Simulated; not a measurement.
# Charge state −2 of C_F in LiF (Fm-3m), part 2 of 2

Wanted: the geometry of C_F at charge −2 in LiF (Fm-3m), and the states that it brings. We take a cell of 54 host atoms with 1 F taken out and 1 C put in.

Plane-wave PAW DFT, PBEsol; relaxation and single points of a defect supercell at fixed charge in a uniform background.

So far: The structure; Relaxing the atoms, PBEsol.

## Step 3: Levels and charges at this geometry

Level of this step: plane-wave PAW DFT, PBEsol; single point of a charged defect supercell on the structure relaxed with PBEsol; PAW set soft_1.

Defect states can disperse in a cell of this size, so the energy is taken again at a 2×2×2 shifted mesh, on the relaxed structure. This run also reports how far each state near the gap is spread, and the spin density at the nuclei.

The sampling is now a 2×2×2 shifted mesh.

Input file qm2_M1.point/input.yaml:

```yaml
crystal:
  checkpoint: "../qm2_M1.relax.run"
  host: checkpoint
total_charge: -2
basis:
  ecutwfc: 420
  xc_grid: 2
hamiltonian:
  xc: pbesol
  pseudopotentials: { kind: paw, paw: { folder: soft_1 }, xc_functional: pbe }
kpoints:
  mp_grid: { grid: [2, 2, 2], shift: [0.5, 0.5, 0.5] }
magnetization:
  spin_polarized: true
  initial_magnetization: 1
  spin_locking: { lock_magnetization: hard }
scf:
  occupations: { method: fermi_dirac, width: 0.01 }
  max_iter: 100
output:
  forces: true
  eigenvalues: true
  charged_corrections:
    epsilon: 2.09
    static_epsilon: 9.46
    defect_position: [0.5, 0.5, 0.5]
  eigenstates: { localisation: true }
  populations: true
  efg: {}
  band_densities: [{ bands: [v1, v1] }, { bands: [c1, c1] }]
  write_density: true
  write_potential: true
  volumetric_format: npy
  elf: true
checkpoint:
  read: "../qm2_M1.relax.run"
  write: "../qm2_M1.point.run"
  compress: false
  write_wavefunctions: false
  write_every: 100000
```

On the command line:

```sh
$ dft run input.yaml --threads 4 --pin off --max-ram 7536MiB --backend cpu --events-out ev --progress --plain --runs-dir out
```

Numbers of over 12 decimals in the logs are rounded to 6 here.

Output:

```text
[...]
crystal.checkpoint: the structure is that of <dir>, a `relax` run, at its step 8: its result, under pbesol at a charge of -2 e; 54 atoms read, 0 with a starting moment; crystal.structure_sha256 for this input is
[...]
Crystal: 54 atoms, lattice volume = 434.138 Å³
Basis set: ecut = 420 eV, 8441 PW (Γ), exchange–correlation on 120×120×120 points (8 copies of the dense FFT grid, shifted against one another)
Bands: 189, of which v1, the nominal top of the filled ones, is band 135 counted from 1 (134 counted from 0)
Symmetry: 1 space group operations
[...]
k-points: 4 of 8 (time reversal used)
[...]
Stability of the state it starts from, as read at its close in the collinear treatment: not read negative (Ritz values of 1 − χ₀K, real part plus size of imaginary part, from 0.44 to 0.54, by its mixing steps under no symmetry); [...]
Starting moments: Σ|m| = 1 μB on 54 of 54 sites; this step starts from the density that it was given
[...]
iter 1 solved again at ethr=1.66e-6 eV; its pass at ethr=3.10e-3 eV (dr2=4.48e-3 eV) is discarded
[...]
SCF iter   9: F=-26600.219090 eV  HF=-26600.219090 eV  |F-HF|=3.31e-10  |Δ(HF+E_count)|=   2.67e-9  Δρ=4.80e-7 (↑3.10e-7 ↓4.80e-7)  dr2=2.05e-9  dr2_m=2.13e-10  M=1.000 μB ∫|m|=1.095 μB  ethr=1.45e-11  ⟨swp⟩=5.9  Hψ=5439  notcnv=0
SCF 1 converged in 9 iterations: F = -26600.219090 eV  dr2 = 2.05e-9
[...]
SCF converged after 9 iterations
[...]
Magnetization: 1.0000 μB (135.0000 up, 134.0000 down)
Absolute magnetization: 1.0932 μB (∫|ρ↑−ρ↓|, with the PAW one-centre terms)
[...]
Per-site moments (μB) at R_I (Å): [(8.326829939287762e-6, 0.818425), (8.487735724887841e-5, 0.823100), (0.000233033, 0.788126), [... 51 left out ...]
Free energy (F): -26600.219090 eV
[...]
Internal energy: -26600.219090 eV  (E = F + TS)
E sigma→0 (E₀):  -26600.219090 eV
Fermi energy:    8.161761 (↑ 8.893073, ↓ 8.161761) eV
[...]
--- Forces (eV/Å), atoms counted from 1 ---
  atom   1  Li     0.00087296    -0.00019838     0.00085555
  atom   2  F      0.00305076     0.00352991     0.00037135
  [... 13 atoms left out ...]
  atom  16  F     -0.00774893     0.01181032    -0.00422320
  [... 7 atoms left out ...]
  atom  24  F      0.00323236    -0.00654057     0.01037891
  [... 3 atoms left out ...]
  atom  28  C      0.00449144    -0.00651948    -0.00347966
  atom  29  Li     0.00576049    -0.00539556    -0.00192419
  [... 3 atoms left out ...]
  atom  33  Li    -0.00135647    -0.03767243     0.01112568
  [... 1 atom left out ...]
  atom  35  Li    -0.00557297     0.00746309    -0.00598165
  [... 4 atoms left out ...]
  atom  40  F      0.00932682    -0.01285219     0.00481103
  [... 4 atoms left out ...]
  atom  45  Li     0.00622042    -0.00459315     0.00933895
  [... 1 atom left out ...]
  atom  47  Li    -0.00386051     0.04165852    -0.00895520
  [... 3 atoms left out ...]
  atom  51  Li    -0.00938146     0.00900989     0.00192896
  [... 3 atoms left out ...]
  max |Σ_I F_I| component: 4.10e-7 eV/Å
--- PAW observables at the nuclei: V_zz in 10²¹ V/m², potentials from the cell's mean, atoms counted from 1 ---
  [... 30 lines on atoms farther from the defect left out ...]
  atom  16  F  V_zz =    -1.782627   η = 0.1036   by run symmetry: allowed
            electrostatic potential = -734.819083 V   contact ρ = 3115.155079 e/Å³   contact ρ_s (e/Å³): all electrons +0.204794, valence +0.230726
  [... 14 lines on atoms farther from the defect left out ...]
  atom  24  F  V_zz =    -1.681066   η = 0.1070   by run symmetry: allowed
[...]
atom  28  C  V_zz =    +6.472054   η = 0.0160   by run symmetry: allowed
[...]
atom  29  Li V_zz =    -0.419197   η = 0.2092   by run symmetry: allowed
[...]
atom  33  Li V_zz =    -0.392253   η = 0.2251   by run symmetry: allowed
[...]
atom  35  Li V_zz =    -0.428876   η = 0.2065   by run symmetry: allowed
[...]
atom  40  F  V_zz =    -1.794142   η = 0.1019   by run symmetry: allowed
[...]
atom  45  Li V_zz =    -0.429024   η = 0.2064   by run symmetry: allowed
[...]
atom  47  Li V_zz =    -0.392798   η = 0.2263   by run symmetry: allowed
[...]
atom  51  Li V_zz =    -0.420332   η = 0.2092   by run symmetry: allowed
[...]
--- Charged-cell corrections in eV (Makov–Payne, q = -2.000 e, ε = 2.090 of the electrons, 9.460 with the ions) ---
[...]
E_corr1          = +5.256127  (monopole, q²α_M/2εL)
  F Makov-Payne    = n/a  (the rows are of the electrons' constant alone; dft place-levels tells what screens the charge)
[...]
--- Band table (eV; the first three rows and the last of 8) ---
[...]
[... further k-points left out ...]
--- Löwdin populations: 54 sites ---
  site symbol       q [e]    m [muB]
     0     Li      2.2281     0.0001
     1      F      7.7254     0.0002
  [... 13 atoms left out ...]
    15      F      7.7251     0.0072
  [... 7 atoms left out ...]
    23      F      7.7248     0.0079
  [... 3 atoms left out ...]
    27      C      5.8569     0.8811
    28     Li      2.2769     0.0063
  [... 3 atoms left out ...]
    32     Li      2.2702     0.0115
  [... 1 atom left out ...]
    34     Li      2.2795     0.0043
  [... 4 atoms left out ...]
    39      F      7.7252     0.0073
  [... 4 atoms left out ...]
    44     Li      2.2796     0.0043
  [... 1 atom left out ...]
    46     Li      2.2702     0.0115
  [... 3 atoms left out ...]
    50     Li      2.2771     0.0063
  [... 3 atoms left out ...]
  spilling = 0.006861 (of n_electrons = 269.000000)
--- Band densities, each state counted as filled ---
  window                                       electrons  max residual (eV)  cut levels
  bands: [v1, v1]                    1.000000 + 1.000000             1.5e-4           0
  bands: [c1, c1]                    1.000000 + 1.000000             5.7e-5           0
```

Run time: 29 s. Hardware: 4 threads of Intel Xeon 6975P-C (Granite Rapids), shared host; peak memory 2 GiB.

In the SCF lines HF is the Harris–Foulkes energy and dr2 the Hartree energy of the density residual, in eV; the loop may stop once dr2 is under the threshold and the program's other checks hold. Hψ counts applications of the Hamiltonian.

Under PBEsol at a 2×2×2 shifted mesh the largest force component on this structure is 0.04 eV/Å.

From eigenstates.tsv, first k-point; energies on the run's zero. The participation number counts the atoms that a state is spread over, of 54; bands count from 0.

| spin | band | energy (eV) | occupation | participation | largest share on | share |
| --- | --- | --- | --- | --- | --- | --- |
| down | 128 | 0.866 | 1.00 | 14.9 | F46 | 0.11 |
| down | 129 | 0.869 | 1.00 | 11.0 | F34 | 0.18 |
| down | 130 | 0.880 | 1.00 | 11.8 | F44 | 0.13 |
| down | 131 | 1.155 | 1.00 | 4.9 | C28 | 0.43 |
| down | 132 | 7.904 | 1.00 | 3.4 | C28 | 0.52 |
| down | 133 | 7.974 | 1.00 | 3.3 | C28 | 0.53 |
| down | 134 | 8.479 | 0.00 | 3.4 | C28 | 0.52 |
| down | 135 | 10.150 | 0.00 | 48.8 | Li1 | 0.03 |
| down | 136 | 11.206 | 0.00 | 48.9 | Li1 | 0.03 |
| down | 137 | 11.576 | 0.00 | 47.1 | F2 | 0.04 |
| down | 138 | 11.634 | 0.00 | 38.7 | F38 | 0.05 |
| up | 129 | 0.859 | 1.00 | 10.7 | F34 | 0.17 |
| up | 130 | 0.861 | 1.00 | 13.7 | F44 | 0.14 |
| up | 131 | 0.881 | 1.00 | 11.1 | F30 | 0.15 |
| up | 132 | 6.793 | 1.00 | 2.8 | C28 | 0.58 |
| up | 133 | 7.588 | 1.00 | 3.2 | C28 | 0.54 |
| up | 134 | 7.643 | 1.00 | 3.1 | C28 | 0.55 |
| up | 135 | 10.143 | 0.00 | 49.0 | Li1 | 0.03 |
| up | 136 | 11.196 | 0.00 | 49.2 | Li1 | 0.03 |
| up | 137 | 11.560 | 0.00 | 47.3 | F2 | 0.04 |
| up | 138 | 11.607 | 0.00 | 43.7 | F42 | 0.05 |
| up | 139 | 11.625 | 0.00 | 38.8 | F38 | 0.05 |

Under PBEsol at the first k-point of a 2×2×2 shifted mesh, the highest filled state is spin down, spread over 3 of 54 atoms, and the lowest empty one, 0.50 eV above it, is spin down, spread over 3 of 54 atoms.

Löwdin populations of the atoms near the centre, and their excess over far atoms of the same element, which can also hold differences between inequivalent host sites (the log counts sites from 0):

| atom | distance from the centre (Å) | electrons | excess |
| --- | --- | --- | --- |
| C28 | 0.01 | 5.857 | - |
| Li47 | 1.91 | 2.270 | 0.043 |
| Li33 | 1.93 | 2.270 | 0.043 |
| Li29 | 1.93 | 2.277 | 0.050 |
| Li35 | 1.94 | 2.280 | 0.052 |
| Li51 | 1.94 | 2.277 | 0.050 |
| Li45 | 1.94 | 2.280 | 0.052 |
| F24 | 2.94 | 7.725 | 0.001 |

The largest moments in the atoms' spheres: C28 0.42, Li47 0.02, Li33 0.02, Li51 0.01, Li29 0.01, F32 0.01 μB.

Contact couplings A = (2/3) μ0 ge μB gN μN ρs / (2S h), for each element's most abundant magnetic isotope:

| atom | isotope | distance from the centre (Å) | contact spin density (e/Å³) | A (MHz) |
| --- | --- | --- | --- | --- |
| F32 | 19F | 2.95 | 0.232 | 144.9 |
| F24 | 19F | 2.94 | 0.232 | 144.5 |
| F40 | 19F | 2.94 | 0.207 | 129.2 |
| F16 | 19F | 2.95 | 0.205 | 127.7 |
| F34 | 19F | 2.96 | 0.154 | 95.9 |
| F22 | 19F | 2.96 | 0.153 | 95.7 |
| F46 | 19F | 2.98 | -0.0618 | -38.6 |
| Li47 | 7Li | 1.91 | 0.149 | 38.4 |
| Li33 | 7Li | 1.93 | 0.148 | 38.2 |
| F10 | 19F | 2.99 | -0.0609 | -38.0 |

Spin density in the ac plane at fractional y = 0.500, through the centre, with atoms of F and C within 0.45 Å of it.

Ten even steps from '_' (-0.01 e/Å³) to '@' (0.19 e/Å³), each cell a mean:
```
________________________________________________
________________________________________________
________________________________________________
________________________________________________
________________________________________________
________________________________________________
________________________________________________
________________________________________________
________________________________________________
________________________________________________
____________________..==--______________________
____________________..##@@--____________________
______________________--##==____________________
________________________....____________________
________________________________________________
________________________________________________
________________________________________________
________________________________________________
________________________________________________
________________________________________________
________________________________________________
________________________________________________
________________________________________________
________________________________________________
```
Columns run along a (8.5 Å), rows up along c (8.5 Å). Atoms in or near the plane, at fractional coordinates: F at (0.17, 0.17), F at (0.15, 0.50), F at (0.15, 0.85), F at (0.50, 0.15), C at (0.50, 0.50), F at (0.50, 0.85), F at (0.85, 0.15), F at (0.85, 0.50), F at (0.83, 0.83).

Electrostatic potential energy in the ac plane at fractional y = 0.500, through the centre, with atoms of F and C within 0.45 Å of it. With pseudopotentials it is smooth inside the atoms' cores, unlike the true potential.

Values in eV, 13 rows by 16 columns, each cell a mean:
```
  7  -2  -1   6   6   7   5  -4   3   7   7   7   3   5   7   7
  6 -21 -37 -13   6   7   1 -33 -32  -1   7   6 -22 -31  -5   7
  7   1 -22 -22   6   8   7  -7 -27 -10   7   7  -5 -33 -25   5
  7   6   7   7   9   9   9   9   8   7   7   6   7   4   2   7
  7   7   7   8   9  10  10   9  10   9   7   7   7   7   7   7
  6 -15 -19   3   9  10   4 -19  -9   9   9   8  -8 -21  -3   7
  7 -13 -38 -24   7  10   7 -26 -39  -7  10   9  -3 -36 -32   2
  7   6  -4  -8   6   8   9   7  -6   0  10   9   8  -1 -10   4
  7   7   7   7   7   7   8   9  10  10  10   9   8   7   7   7
  7   0  -7   5   6   7   6   1   7   8   8   9   5   2   6   6
  7  -9 -37 -27   4   7   0 -32 -28   1   7   7 -12 -35 -17   6
  7   6 -12 -23   0   7   7 -12 -32 -12   7   7   3 -23 -30   0
  7   7   7   6   7   7   7   7   5   5   7   7   7   6   3   7
```
Columns run along a (8.5 Å; values clipped at the 3rd and 97th percentile), rows up along c (8.5 Å). Atoms in or near the plane, at fractional coordinates: F at (0.17, 0.17), F at (0.15, 0.50), F at (0.15, 0.85), F at (0.50, 0.15), C at (0.50, 0.50), F at (0.50, 0.85), F at (0.85, 0.15), F at (0.85, 0.50), F at (0.83, 0.83).

ELF in the ac plane at fractional y = 0.500, through the centre, with atoms of F and C within 0.45 Å of it. It is the smooth field of the valence electrons, not physical close to the nuclei.

Values, 13 rows by 16 columns, each cell a mean:
```
0.33 0.68 0.60 0.26 0.04 0.13 0.58 0.67 0.43 0.12 0.05 0.33 0.59 0.42 0.13 0.04
0.38 0.77 0.65 0.74 0.30 0.11 0.64 0.73 0.69 0.61 0.11 0.46 0.78 0.70 0.65 0.16
0.11 0.55 0.74 0.78 0.51 0.07 0.23 0.64 0.74 0.77 0.32 0.17 0.67 0.70 0.77 0.51
0.05 0.07 0.30 0.42 0.21 0.15 0.27 0.22 0.31 0.42 0.20 0.03 0.14 0.45 0.60 0.39
0.19 0.38 0.25 0.07 0.15 0.55 0.81 0.79 0.58 0.23 0.05 0.15 0.37 0.27 0.10 0.05
0.44 0.78 0.74 0.48 0.18 0.67 0.88 0.74 0.79 0.78 0.29 0.28 0.76 0.75 0.59 0.14
0.21 0.71 0.63 0.76 0.36 0.37 0.85 0.60 0.31 0.84 0.71 0.21 0.61 0.67 0.72 0.53
0.11 0.26 0.63 0.75 0.50 0.11 0.48 0.82 0.83 0.87 0.82 0.36 0.17 0.59 0.74 0.62
0.07 0.15 0.14 0.19 0.14 0.05 0.10 0.28 0.55 0.71 0.58 0.21 0.08 0.09 0.19 0.15
0.29 0.70 0.70 0.43 0.08 0.13 0.53 0.56 0.34 0.16 0.11 0.18 0.53 0.57 0.28 0.04
0.20 0.72 0.66 0.73 0.48 0.12 0.65 0.74 0.71 0.56 0.10 0.27 0.76 0.70 0.73 0.35
0.10 0.33 0.70 0.77 0.68 0.15 0.27 0.69 0.72 0.77 0.33 0.08 0.51 0.72 0.75 0.66
0.08 0.10 0.16 0.37 0.32 0.07 0.09 0.18 0.40 0.51 0.20 0.04 0.08 0.30 0.52 0.37
```
Columns run along a (8.5 Å), rows up along c (8.5 Å). Atoms in or near the plane, at fractional coordinates: F at (0.17, 0.17), F at (0.15, 0.50), F at (0.15, 0.85), F at (0.50, 0.15), C at (0.50, 0.50), F at (0.50, 0.85), F at (0.85, 0.15), F at (0.85, 0.50), F at (0.83, 0.83).

From the caveats of place-levels on the PBEsol run of this state at a 2×2×2 shifted mesh, each cut to its opening words:

- charge −2 (1 μB): it parts from the run that its charge is read beside by 2 carriers, of which the mean alone is read, by its potential at epsilon 2.09, taken for that of held [...]
- charge −2 (1 μB): its alignment with the host at atomic sites is doubtful: the cell is too small to show whether the defect's potential has decayed: take a larger one

## Step 4: Summary of results

```yaml
charge: −2
total_moment: 1.00 μB, locked in the input
energy_gained_in_the_first_finished_relaxation_of_this_state_as_set_up: 2.08 eV, from the randomly displaced start
largest_displacement_from_the_ideal_sites: 0.16 Å
neighbours_of_c28: Li 1.92, Li 1.92, Li 1.93, Li 1.94, Li 1.94, Li 1.94 Å
correction_by_place_levels_image_charge_and_alignment_pbesol: 1.21 eV
move_of_c28_off_its_site: 0.00 Å
highest_filled_state_at_the_first_k_point: spin down, spread over 3 of 54 atoms
lowest_empty_state_at_the_first_k_point: 0.50 eV above it, spin down, spread over 3 of 54 atoms
largest_contact_hyperfine_coupling: 145 MHz (19F, F32)
```

**Reading.** At charge −2 the cell relaxes by 2.08 eV from its start (a figure that depends in part on that start) in its first finished relaxation; after the last one (PBEsol) atoms stand up to 0.16 Å from the ideal sites; at the first k-point the highest filled state is spread over 3 of 54 atoms and the lowest empty one lies 0.50 eV above it. place-levels (PBEsol) holds charge −2 at 1 μB, and puts (−1/−2) at 7.68 eV above the valence top, with a gap of 9.06 eV. The energy fell by 2.075 eV from the randomly displaced start; against the sites as typed, F44 ends farthest off, by 0.16 Å, once the mean shift is taken out. Against a neutral run at the same places, place-levels reads the difference in charge as narrow (0.83 Å where it is widest against the cell, wide from 1.20 Å); the carrier so read can be that of either run. What this leaves open: the images are only 8.5 Å apart; PBEsol makes the gap too small and tends to spread out bound carriers.

[Logs are printed without paths, hosts, clocks, repeated set-up lines and the standing remarks that a program may print on its own settings, such as how far it seeks lower states.]

[Hosts, paths, dates, database ids (printed as entryN), source tags and the programs' standing remarks are cut or masked in the printed files.]

[A defect's name tells the site on which it was built; relaxed atoms can leave that site.]

[For some hosts the program warned that the k-mesh of the response run may be too coarse for force constants and the static dielectric constant; such warnings are not shown here.]
